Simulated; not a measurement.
Entries from a set of simulations; values are calculated unless marked as measured.

### Effective band structure of ZrGa3

It takes space group I4/mmm (No. 139, tetragonal). Conventional cell: a = 3.971 Å, b = 3.971 Å, c = 8.729 Å, α = 90.00°, β = 90.00°, γ = 90.00°. Nearest to Zr lie 12 Ga at 2.81 to 2.95 Å. Nearest to Ga lie 8 Ga at 2.81 to 2.95 Å and 4 Zr at 2.95 Å. Ga has 4 Zr at 2.81 Å and 8 Ga at 2.95 Å nearest. Farther neighbours are not listed.

```xyz
4
Lattice="-1.9855 1.9855 4.3645 1.9855 -1.9855 4.3645 1.9855 1.9855 -4.3645" Properties=species:S:1:pos:R:3 pbc="T T T"
Zr    0.0000    0.0000    0.0000
Ga    1.9855    0.0000    2.1822
Ga    0.0000    1.9855    2.1822
Ga    0.0000    0.0000    4.3645
```

| Property | Result |
| --- | --- |
| method | DFT, r2SCAN, plane-wave PAW, default files, scalar-relativistic |
| program | unnamed code |
| settings | cutoff 500 eV, 12×12×12 k-mesh, Fermi-Dirac occupations, smearing width 0.05 eV, photon energies (21.2, 40.8, 1253.6, 1486.7, 9251.7) eV, gaussian fwhm 0.15 eV, lorentzian fwhm at zero 0.1 eV, sample temperature 300 K, light unpolarised, analyser angle 54.7 deg from the beam (unpolarised) or the polarisation (linear), emission gaussian fwhm 0.3 eV, DOS k mesh 16×16×16, DOS method tetrahedron, spectral half width 0.05 eV, supercell matrix ([2, 0, -1], [0, 2, -1], [-1, -1, 2]), paw |
| cost | 1 run, 20 s in all on 4 threads of Intel Xeon Platinum 8488C (Sapphire Rapids), shared host (the runs of this entry) |
| notes | The database entry behind the starting cell is an old determination (1942). At 1486.7 eV the valence spectrum has its highest listed peaks within 13 eV at 0.4 eV (Zr 4d), 1.6 eV (Zr 4d), 3.2 eV (mixed, Ga 4p leading), 5.7 eV (Ga 4s) and 7.3 eV (Ga 4s), and the deeper Ga 3d line at 15.1 eV is higher still (without the spin–orbit splitting that a measurement shows). |
| least gap of the main run, on its meshes and path | under 0.05 eV or none |
| weight of the stored levels near the edges (6 eV each way at most) held by levels of under half a state | 65 %, in 7.0 levels a point |
| strongest listed peak within 13 eV of the zero, at 1486.7 eV | 1.6 eV binding, mostly Zr 4d |
| strongest listed peak within 13 eV of the zero, at 21.2 eV | 0.3 eV binding, mostly Zr 4d |
| Zr 4d centre of the filled part | -2.53 eV (3.3 states an atom) |

In ZrGa3, 0 % of the unfolded weight of the stored levels near the edges (6 eV each way at most) lies in levels of weight 0.8 or more, which follow one band of the small cell, and 65 % in levels under 0.5; close or degenerate levels can share a band's weight without a visible splitting, and the cell has no clear gap on its mesh. At 21.2 eV the valence spectrum has its highest listed peaks within 10.8 eV at 0.3 eV (Zr 4d), 1.6 eV (Zr 4d) and 3.1 eV (Zr 4d).

[Logs are printed without paths, hosts, clocks, repeated set-up lines and the standing remarks that a program may print on its own settings, such as how far it seeks lower states.]

[Hosts, paths, dates, database ids (printed as entryN), source tags and the programs' standing remarks are cut or masked in the printed files.]

[Maps of the electrostatic potential energy from the program leave out the sawtooth potential of an applied field or a dipole correction, so their vacuum need not be flat; work functions include it.]
